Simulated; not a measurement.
# The GaAs/GaP superlattice along [001]: levels across the interface, part 3 of 3

Wanted: how the levels line up in the GaAs/GaP superlattice along [001].

DFT, LDA, plane-wave PAW, default files, scalar-relativistic.

So far: The structure; Relaxing the atoms; Layer-resolved bands, DOS and potential.

### Step 3. Layer-resolved bands, DOS and potential (continued)

Shapes are the site's partial DOS without matrix elements, which overweights lines from ligand s bands. Intensity against emission energy less the core level's binding energy, zero at the valence-band maximum; read off at these points; 7 of 15 lines; values in % of the unpolarised maximum:

| emission energy less the core level's binding energy (eV) | Ga K-beta valence | Ga K-beta valence, E along x | Ga K-beta valence, E along y | Ga K-beta valence, E along z | Ga L3-N1 | As K-beta valence | As K-beta valence, E along x |
| --- | --- | --- | --- | --- | --- | --- | --- |
| -16.0 | 4.59 | 4.70 | 4.70 | 4.37 | 2.39 | 2.74 | 2.75 |
| -15.0 | 6.52 | 6.68 | 6.68 | 6.20 | 3.74 | 3.51 | 3.53 |
| -14.0 | 9.38 | 9.62 | 9.62 | 8.91 | 6.29 | 3.89 | 3.91 |
| -13.0 | 15.6 | 16.0 | 16.0 | 14.8 | 14.1 | 4.52 | 4.54 |
| -12.0 | 26.9 | 27.6 | 27.6 | 25.3 | 27.5 | 5.76 | 5.79 |
| -11.0 | 37.5 | 38.7 | 38.7 | 35.1 | 33.0 | 7.13 | 7.16 |
| -10.7 | 38.4 | 39.7 | 39.7 | 35.8 | 31.2 | 7.53 | 7.56 |
| -10.0 | 34.1 | 35.2 | 35.2 | 32.0 | 22.0 | 8.64 | 8.69 |
| -9.0 | 22.7 | 23.2 | 23.2 | 21.5 | 15.0 | 11.9 | 12.0 |
| -8.0 | 19.1 | 19.6 | 19.6 | 18.3 | 25.0 | 19.7 | 19.9 |
| -7.0 | 24.5 | 25.0 | 25.0 | 23.6 | 80.3 | 34.4 | 34.8 |
| -6.0 | 31.2 | 31.8 | 31.8 | 30.1 | 80.5 | 43.7 | 44.1 |
| -5.0 | 41.9 | 42.7 | 42.7 | 40.5 | 41.8 | 48.7 | 49.0 |
| -4.0 | 71.6 | 72.8 | 72.8 | 69.2 | 27.4 | 67.6 | 67.8 |
| -3.0 | 97.2 | 98.6 | 98.6 | 94.4 | 22.5 | 91.6 | 91.7 |
| -2.6 | 100.0 | 101 | 101 | 97.9 | 19.6 | 97.8 | 97.6 |
| -2.0 | 93.5 | 93.8 | 93.8 | 93.0 | 14.7 | 99.3 | 98.9 |
| -1.0 | 61.1 | 60.5 | 60.5 | 62.4 | 7.18 | 77.7 | 76.8 |
| 0.0 | 29.1 | 28.7 | 28.7 | 29.7 | 3.14 | 42.2 | 41.5 |
| 1.0 | 14.5 | 14.4 | 14.4 | 14.6 | 1.92 | 21.0 | 20.7 |

Sums over each group's atoms; left-over states aren't shared out by site. Site centres, by row:

| group | element | shell | occupied states | centre of occupied part (eV) | centre up to the window's top (eV) |
| --- | --- | --- | --- | --- | --- |
| GaAs middle | As | 4s | 1.464 | -10.35 | -8.464 |
| GaAs middle | As | 4p | 3.528 | -3.351 | -2.56 |
| GaAs middle | Ga | 4s | 1.129 | -7.074 | -4.352 |
| GaAs middle | Ga | 4p | 1.85 | -4.776 | -2.863 |
| GaAs middle | Ga | 3d | 9.986 | -14.86 | -14.85 |
| GaP middle | P | 3s | 1.343 | -9.803 | -7.664 |
| GaP middle | P | 3p | 3.619 | -3.543 | -2.715 |
| GaP middle | Ga | 4s | 1.113 | -7.389 | -4.467 |
| GaP middle | Ga | 4p | 1.891 | -5.194 | -3.234 |
| GaP middle | Ga | 3d | 9.985 | -14.91 | -14.91 |
| other atoms | Ga | 4s | 6.727 | -7.232 | -4.414 |
| other atoms | Ga | 4p | 11.23 | -4.987 | -3.066 |
| other atoms | Ga | 3d | 59.91 | -14.89 | -14.88 |
| other atoms | As | 4s | 4.386 | -10.36 | -8.462 |
| other atoms | As | 4p | 10.59 | -3.351 | -2.572 |
| other atoms | P | 3s | 4.034 | -9.799 | -7.678 |
| other atoms | P | 3p | 10.85 | -3.544 | -2.708 |

The spectra weight each projected shell by its atomic cross section (Dirac–Hartree–Slater) and angular factor, for linear light with the analyser at 10° from the polarisation. Broadening, on top of any smearing of the DOS itself: a Gaussian of 0.45 eV and a Lorentzian of 0.2 eV plus 0.08 times the binding energy (full widths), Fermi edge at 77 K. Curves are cut 10 eV under the photon energy, above any shell that the free atom's threshold puts out of reach, or at the lower edge of the window: 11.2 eV at 21.2 eV, 16.9 eV at 40.8 eV, 16.9 eV at 250 eV, 16.9 eV at 1486.7 eV and 16.9 eV at 5414.7 eV. Dipole terms alone, which is rough above 3 keV; no background, satellites or final-state effects.

How the area divides among the shells (%):

| shell | 21.2 eV | 40.8 eV | 250 eV | 1486.7 eV | 5414.7 eV |
| --- | --- | --- | --- | --- | --- |
| Ga 4s | 0.2 | 4.4 | 0.7 | 5.0 | 22.0 |
| Ga 4p | 17.4 | 2.5 | 0.4 | 2.6 | 4.3 |
| Ga 3d | 0.0 | 65.8 | 94.7 | 75.9 | 28.2 |
| As 4s | 0.1 | 3.5 | 0.7 | 5.1 | 23.4 |
| As 4p | 62.8 | 7.7 | 0.9 | 6.1 | 11.1 |
| P 3s | 1.2 | 8.4 | 0.9 | 3.8 | 10.1 |
| P 3p | 18.4 | 7.8 | 1.7 | 1.5 | 0.9 |

Regions along c: GaAs middle from 2.9 to 6.8 Å, GaP middle from 13.7 to 17.5 Å.

States with weight above 0.08 nearest the zero at M of the zone, within the window kept, -7.3 to 3.5 eV (levels that the program groups as degenerate share a row):

| E (eV) | weight, total | weight, GaAs middle | weight, GaP middle |
| --- | --- | --- | --- |
| -2.75 | 2.00 | 0.41 | 0.32 |
| -2.72 | 1.00 | 0.18 | 0.15 |
| -2.72 | 1.00 | 0.21 | 0.19 |
| 1.37 | 2.00 | 0.39 | 0.33 |
| 1.63 | 1.00 | 0.16 | 0.15 |
| 1.63 | 1.00 | 0.22 | 0.20 |
| 2.60 | 2.00 | 0.29 | 0.21 |
| 2.62 | 2.00 | 0.41 | 0.56 |
| 2.85 | 1.00 | 0.12 | 0.13 |
| 2.85 | 1.00 | 0.06 | 0.06 |

States with weight above 0.08 nearest the zero at Γ of the zone, within the window kept, -7.3 to 3.5 eV (levels that the program groups as degenerate share a row):

| E (eV) | weight, total | weight, GaAs middle | weight, GaP middle |
| --- | --- | --- | --- |
| -1.01 | 2.00 | 0.35 | 0.70 |
| -0.92 | 2.00 | 0.27 | 0.12 |
| -0.22 | 2.00 | 0.58 | 0.17 |
| 0.00 | 1.00 | 0.18 | 0.18 |
| 0.69 | 1.00 | 0.08 | 0.36 |
| 0.74 | 1.00 | 0.13 | 0.26 |
| 0.77 | 1.00 | 0.01 | 0.38 |
| 1.04 | 1.00 | 0.15 | 0.10 |
| 1.21 | 1.00 | 0.15 | 0.04 |
| 1.49 | 1.00 | 0.28 | 0.17 |

The largest force component on a free atom is 0.028 eV/Å, so the atoms are at rest for these settings too.

### Step 4. An end member: GaAs

System of this step: GaAs. It takes space group I-4m2 (No. 119, tetragonal). Conventional cell: a = 3.998 Å, b = 3.998 Å, c = 5.543 Å, α = 90.00°, β = 90.00°, γ = 90.00°. Nearest to Ga lie 4 As at 2.43 Å. Nearest to As lie 4 Ga at 2.43 Å. Farther neighbours are not listed.

The pure end member fixes one end of the scale.

The input, input.yaml:

```yaml
crystal:
  lattice:
    - [3.9977696088, 0.0, 0.0]
    - [0.0, 3.9977696088, 0.0]
    - [0.0, 0.0, 5.5433054624]
  atoms:
    - { symbol: Ga, position: [0.0, 0.0, 0.0] }
    - { symbol: As, position: [0.5, 0.0, 0.25] }
    - { symbol: Ga, position: [0.5, 0.5, 0.5] }
    - { symbol: As, position: [0.0, 0.5, 0.75] }
kpoints:
  mp_grid: { grid: [8, 8, 6] }
scf:
  occupations: { method: fermi_dirac, width: 0.02 }
  n_extra_bands: 8
hamiltonian:
  xc: lda
  pseudopotentials: { kind: paw }
output:
  forces: true
  stress: true
  write_potential: true
  volumetric_format: []
  dos:
    projected: true
    de: 0.05
    e_range: [-30, 12]
    nscf_kmesh: { grid: [12, 12, 8] }
```

The run is started by

```console
> dft run input.yaml --threads 3 --pin off --max-ram 8192MiB --backend cpu --events-out ev --progress --plain --runs-dir out
```

Numbers of over 12 decimals in the logs are rounded to 6 here.

Log:

```text
[...]
Crystal: 4 atoms, lattice volume = 88.594 Å³
Basis set: ecut = 420 eV, 1723 PW (Γ)
Bands: 36, of which v1, the nominal top of the filled ones, is band 28 counted from 1 (27 counted from 0)
Symmetry: 16 space group operations
[...]
k-points: 60 of 384 (time reversal used)
[...]
SCF iter   1: F=—  HF=-16962.593223 eV  |F-HF|=—  |Δ(HF+E_count)|=         —  Δρ=5.17e-3  dr2=1.54e-2  ethr=1.77e-3  ⟨swp⟩=6.2  Hψ=8002  notcnv=0
[...]
SCF iter   7: F=-16962.586712 eV  HF=-16962.586712 eV  |F-HF|=8.85e-9  |Δ(HF+E_count)|=   7.08e-8  Δρ=2.98e-6  dr2=5.00e-9  ethr=1.79e-10  ⟨swp⟩=10.8  Hψ=13482  notcnv=0
SCF 1 converged in 7 iterations: F = -16962.586712 eV  dr2 = 5.00e-9
[...]
SCF converged after 7 iterations
Free energy (F): -16962.586712 eV
[...]
Internal energy: -16962.586711 eV  (E = F + TS)
E sigma→0 (E₀):  -16962.586712 eV
Entropy (-TS):   -0.000000 eV (-0.000 meV/atom)
Fermi energy:    8.391468 eV
[...]
--- Stress (GPa, compression-positive) ---
       -0.924817       0.000000      -0.000000
        0.000000      -0.924817      -0.000000
       -0.000000      -0.000000       0.228775
  P = ⅓ Tr σ = -0.5403 GPa (-5.403 kbar)
--- Band table (eV; the first three rows and the last of 60) ---
  k-point 0: bands = [... 24 lower, 5.2989, 8.1028, 8.1028, 8.2135, 8.5693, 9.3747, 9.5640, 11.7996, ... 4 higher]
  k-point 1: bands = [... 24 lower, 5.4189, 6.8728, 7.7523, 7.7523, 9.3096, 9.8762, 9.9404, 11.4099, ... 4 higher]
  k-point 2: bands = [... 24 lower, 5.7714, 5.7714, 7.0396, 7.0396, 9.4736, 10.5050, 10.6556, 11.2321, ... 4 higher]
  k-point 59: bands = [... 24 lower, 4.4925, 4.4925, 4.6783, 4.6783, 12.9139, 12.9139, 12.9159, 12.9159, ... 4 higher]
```

Run time: 15 s. Hardware: 3 threads of Intel Xeon at 2.80GHz (Skylake/Cascade Lake), shared host; peak memory 0.53 GiB.

Numbers from this step:

```yaml
free_energy: -16962.5867 eV
fermi_energy: 8.391 eV
symmetry_operations: 16
pressure: -0.5403 GPa
gap_on_the_k_mesh: 0.3557 eV
share_of_occupied_states_in_no_projected_shell: 0.002 of the occupied states in the window
```

Simulated valence spectra by photon energy, shown to 13 eV, since a deeper line would dwarf them at some energies; the 100 % can be that line's tail at the edge; this run's widths, added to any smearing of the DOS itself: Gaussian 0.6 eV, Lorentzian 0.2 eV plus 0.03 an eV of depth. Intensity against binding energy, zero at the valence-band maximum; values in % of the maximum within 13 eV:

| binding energy (eV) | 21.2 eV | 100 eV | 150 eV | 1486.7 eV | 5950 eV |
| --- | --- | --- | --- | --- | --- |
| -1 | 1.68 | 1.77 | 1.79 | 2.15 | 0.990 |
| 0 | 9.05 | 3.03 | 3.14 | 7.48 | 3.83 |
| 1 | 59.8 | 10.4 | 11.1 | 43.9 | 23.5 |
| 2 | 98.0 | 16.1 | 17.2 | 74.0 | 41.3 |
| 3 | 86.3 | 15.4 | 16.3 | 69.0 | 40.6 |
| 4 | 47.1 | 11.3 | 11.6 | 42.5 | 27.1 |
| 5 | 17.2 | 9.30 | 9.04 | 25.8 | 21.2 |
| 6 | 31.6 | 15.4 | 14.7 | 49.9 | 43.4 |
| 7 | 29.3 | 15.6 | 15.0 | 47.3 | 40.9 |
| 8 | 2.92 | 9.19 | 9.12 | 9.45 | 5.79 |
| 9 | 1.38 | 12.3 | 12.2 | 10.8 | 6.38 |
| 10 | 2.59 | 24.5 | 23.8 | 33.3 | 29.4 |
| 11 | 6.53 | 55.6 | 53.0 | 99.8 | 99.3 |
| 12 | - | 57.6 | 56.4 | 65.2 | 51.8 |

From the valence-band maximum. Table of planar mean, electrostatic potential by z:

| z (Å) | planar mean, electrostatic potential (eV) |
| --- | --- |
| 0.00 | -2.48 |
| 0.28 | -2.44 |
| 0.55 | -2.66 |
| 0.83 | -2.29 |
| 0.97 | -1.65 |
| 1.25 | -0.531 |
| 1.52 | -0.531 |
| 1.80 | -1.65 |
| 2.08 | -2.67 |
| 2.36 | -2.49 |
| 2.63 | -2.47 |
| 2.77 | -2.48 |
| 3.05 | -2.44 |
| 3.33 | -2.66 |
| 3.60 | -2.29 |
| 3.88 | -1.02 |
| 4.16 | -0.343 |
| 4.43 | -1.02 |
| 4.57 | -1.65 |
| 4.85 | -2.67 |
| 5.13 | -2.49 |
| 5.40 | -2.47 |

The spectra weight each projected shell by its atomic cross section (Dirac–Hartree–Slater) and angular factor, for unpolarised light with the analyser at 60° from the beam. Broadening, on top of any smearing of the DOS itself: a Gaussian of 0.6 eV and a Lorentzian of 0.2 eV plus 0.03 times the binding energy (full widths), Fermi edge at 20 K. Curves are cut 10 eV under the photon energy, above any shell that the free atom's threshold puts out of reach, or at the lower edge of the window: 11.2 eV at 21.2 eV, 16.6 eV at 100 eV, 16.6 eV at 150 eV, 16.6 eV at 1486.7 eV and 16.6 eV at 5950 eV. Dipole terms alone, which is rough above 3 keV; no background, satellites or final-state effects.

Share of each shell in the spectrum's area (%), by photon energy:

| shell | 21.2 eV | 100 eV | 150 eV | 1486.7 eV | 5950 eV |
| --- | --- | --- | --- | --- | --- |
| Ga 4s | 0.2 | 0.6 | 0.5 | 3.6 | 15.5 |
| Ga 4p | 11.8 | 0.2 | 0.2 | 2.1 | 3.6 |
| Ga 3d | 0.0 | 97.2 | 97.3 | 76.9 | 29.1 |
| As 4s | 0.1 | 1.1 | 0.9 | 7.4 | 33.0 |
| As 4p | 87.9 | 0.9 | 1.0 | 10.0 | 18.8 |

Cross sections used, in Mb an electron:

| shell | 21.2 eV | 100 eV | 150 eV | 1486.7 eV | 5950 eV |
| --- | --- | --- | --- | --- | --- |
| Ga 4s | 0.0091 | 0.038 | 0.022 | 5.8e-4 | 3.3e-5 |
| Ga 4p | 0.35 | 0.0097 | 0.0076 | 2.1e-4 | 5.0e-6 |
| Ga 3d | - | 0.81 | 0.57 | 0.0015 | 7.6e-6 |
| As 4s | 0.0061 | 0.057 | 0.034 | 9.1e-4 | 5.4e-5 |
| As 4p | 1.3 | 0.021 | 0.017 | 5.2e-4 | 1.3e-5 |

### Step 5. An end member: GaP

System of this step: GaP. It takes space group I-4m2 (No. 119, tetragonal). The conventional cell has a = 3.998 Å, b = 3.998 Å, c = 5.150 Å, α = 90.00°, β = 90.00°, γ = 90.00°. Nearest to Ga lie 4 P at 2.38 Å. P has 4 Ga at 2.38 Å nearest. Farther neighbours are not listed.

The pure end member fixes one end of the scale.

input.yaml, the sections that differ from step 4:

```yaml
crystal:
  lattice:
    - [3.9977696088, 0.0, 0.0]
    - [0.0, 3.9977696088, 0.0]
    - [0.0, 0.0, 5.150459704]
  atoms:
    - { symbol: Ga, position: [0.0, 0.0, 0.0] }
    - { symbol: P, position: [0.5, 0.0, 0.25] }
    - { symbol: Ga, position: [0.5, 0.5, 0.5] }
    - { symbol: P, position: [0.0, 0.5, 0.75] }
output:
  forces: true
  stress: true
  write_potential: true
  volumetric_format: []
  dos:
    projected: true
    de: 0.05
    e_range: [-30, 12]
    nscf_kmesh: { grid: [12, 12, 10] }
# kpoints, scf, hamiltonian: as in step 4
```

Log:

```text
[...]
Crystal: 4 atoms, lattice volume = 82.315 Å³
Basis set: ecut = 420 eV, 1609 PW (Γ)
Bands: 26, of which v1, the nominal top of the filled ones, is band 18 counted from 1 (17 counted from 0)
Symmetry: 16 space group operations
[...]
k-points: 60 of 384 (time reversal used)
[...]
SCF iter   1: F=—  HF=-8867.394172 eV  |F-HF|=—  |Δ(HF+E_count)|=         —  Δρ=6.28e-3  dr2=3.34e-2  ethr=1.77e-3  ⟨swp⟩=6.8  Hψ=7946  notcnv=0
[...]
SCF iter   7: F=-8867.381118 eV  HF=-8867.381118 eV  |F-HF|=5.94e-9  |Δ(HF+E_count)|=   9.33e-8  Δρ=3.24e-6  dr2=6.14e-9  ethr=2.78e-10  ⟨swp⟩=14.4  Hψ=11144  notcnv=0
SCF 1 converged in 7 iterations: F = -8867.381118 eV  dr2 = 6.14e-9
[...]
SCF converged after 7 iterations
Free energy (F): -8867.381118 eV
[...]
Internal energy: -8867.381118 eV  (E = F + TS)
E sigma→0 (E₀):  -8867.381118 eV
Fermi energy:    7.239445 eV
[...]
--- Stress (GPa, compression-positive) ---
       -6.163016       0.000000       0.000000
        0.000000      -6.163016       0.000000
        0.000000      -0.000000      -0.098485
  P = ⅓ Tr σ = -4.1415 GPa (-41.415 kbar)
--- Band table (eV; the first three rows and the last of 60) ---
  k-point 0: bands = [... 14 lower, 3.5922, 6.4824, 6.4824, 6.9301, 7.7593, 7.7970, 8.0497, 10.3435, ... 4 higher]
  k-point 1: bands = [... 14 lower, 3.7205, 5.9141, 6.1414, 6.1414, 7.5626, 8.3855, 8.9649, 9.9923, ... 4 higher]
  k-point 2: bands = [... 14 lower, 4.0960, 4.5406, 5.4224, 5.4224, 7.7181, 8.9019, 9.3345, 10.3210, ... 4 higher]
  k-point 59: bands = [... 14 lower, 3.1016, 3.1016, 3.2299, 3.2299, 11.8086, 11.8086, 11.9204, 11.9204, ... 4 higher]
```

The job ended after 13 s (3 threads; peak memory 0.47 GiB).

This step gave:

```yaml
free_energy: -8867.3811 eV
fermi_energy: 7.239 eV
pressure: -4.142 GPa
gap_on_the_k_mesh: 0.6325 eV
share_of_occupied_states_in_no_projected_shell: 0.0025 of the occupied states in the window
```

From the valence-band maximum. Table of planar mean, electrostatic potential by z:

| z (Å) | planar mean, electrostatic potential (eV) |
| --- | --- |
| 0.00 | -2.44 |
| 0.14 | -2.45 |
| 0.29 | -2.48 |
| 0.43 | -2.56 |
| 0.57 | -2.89 |
| 0.72 | -3.49 |
| 0.86 | -4.25 |
| 1.00 | -5.02 |
| 1.14 | -5.61 |
| 1.29 | -5.82 |
| 1.43 | -5.61 |
| 1.57 | -5.02 |
| 1.72 | -4.25 |
| 1.86 | -3.49 |
| 2.00 | -2.89 |
| 2.15 | -2.56 |
| 2.29 | -2.48 |
| 2.43 | -2.45 |
| 2.58 | -2.44 |
| 2.72 | -2.45 |
| 2.86 | -2.48 |
| 3.00 | -2.56 |
| 3.15 | -2.89 |
| 3.29 | -3.49 |
| 3.43 | -4.25 |
| 3.58 | -5.02 |
| 3.72 | -5.61 |
| 3.86 | -5.82 |
| 4.01 | -5.61 |
| 4.15 | -5.02 |
| 4.29 | -4.25 |
| 4.44 | -3.49 |
| 4.58 | -2.89 |
| 4.72 | -2.56 |
| 4.86 | -2.48 |
| 5.01 | -2.45 |

The spectra weight each projected shell by its atomic cross section (Dirac–Hartree–Slater) and angular factor, for linear light with the analyser at 0° from the polarisation. Broadening, on top of any smearing of the DOS itself: a Gaussian of 0.6 eV and a Lorentzian of 0.1 eV plus 0 times the binding energy (full widths), Fermi edge at 20 K. Curves are cut 10 eV under the photon energy, above any shell that the free atom's threshold puts out of reach, or at the lower edge of the window: 11.2 eV at 21.2 eV, 16.5 eV at 100 eV, 16.5 eV at 1486.7 eV and 16.5 eV at 9251.7 eV. Dipole terms alone, which is rough above 3 keV; no background, satellites or final-state effects.

Share of each shell in the spectrum's area (%), by photon energy:

| shell | 21.2 eV | 100 eV | 1486.7 eV | 9251.7 eV |
| --- | --- | --- | --- | --- |
| Ga 4s | 0.4 | 1.0 | 5.2 | 43.3 |
| Ga 4p | 31.3 | 0.2 | 2.8 | 4.9 |
| Ga 3d | 0.0 | 88.9 | 80.7 | 18.4 |
| P 3s | 4.2 | 3.0 | 8.1 | 31.8 |
| P 3p | 64.1 | 7.0 | 3.2 | 1.5 |

### Step 6. Outcome

```yaml
valence_top_of_gap_above_that_of_gaas: -0.12 eV (mean potential over one period in the middle of each side, tied to the strained bulks)
gaps_of_the_strained_bulks: GaAs 0.36 eV, GaP 0.63 eV
```

**Reading.** The valence top of GaP above that of GaAs comes to -0.12 eV. Step by step: the mean potential in the middle of the GaAs side and of the GaP side, each less its bulk's mean potential counted from that bulk's valence top, puts the two valence tops at +0.06 and -0.06 eV on the superlattice's scale. A full set of core levels wasn't obtained in this session. At 21.2 eV the valence spectrum has its highest listed peaks within 10.8 eV at 2.3 eV (As 4p) and 6.5 eV (As 4p). At 1486.7 eV the valence spectrum has its highest listed peaks within 13 eV at 2.5 eV (mixed, As 4p leading), 6.6 eV (mixed, Ga 4s leading) and 10.9 eV (mixed, As 4s leading), and the deeper Ga 3d line at 15.0 eV is higher still (without the spin–orbit splitting that a measurement shows). The shell named is the one with most of the intensity, cross sections included, not always the one with most states there. In the main run, from 1486.7 eV towards hard X-rays the As 4s share grows by 18 points, as its cross section falls more slowly with photon energy than those of the shells it gains on. Semilocal functionals put filled localised shells such as Ga 3d too near the top of the filled states. The offset carries the semilocal error of both valence tops and lacks spin–orbit coupling, and each side is only a few planes thick. Semilocal gaps are too small as a rule.

[Logs are printed without paths, hosts, clocks, repeated set-up lines and the standing remarks that a program may print on its own settings, such as how far it seeks lower states.]

[Hosts, paths, dates, database ids (printed as entryN), source tags and the programs' standing remarks are cut or masked in the printed files.]

[Maps of the electrostatic potential energy from the program leave out the sawtooth potential of an applied field or a dipole correction, so their vacuum need not be flat; work functions include it.]
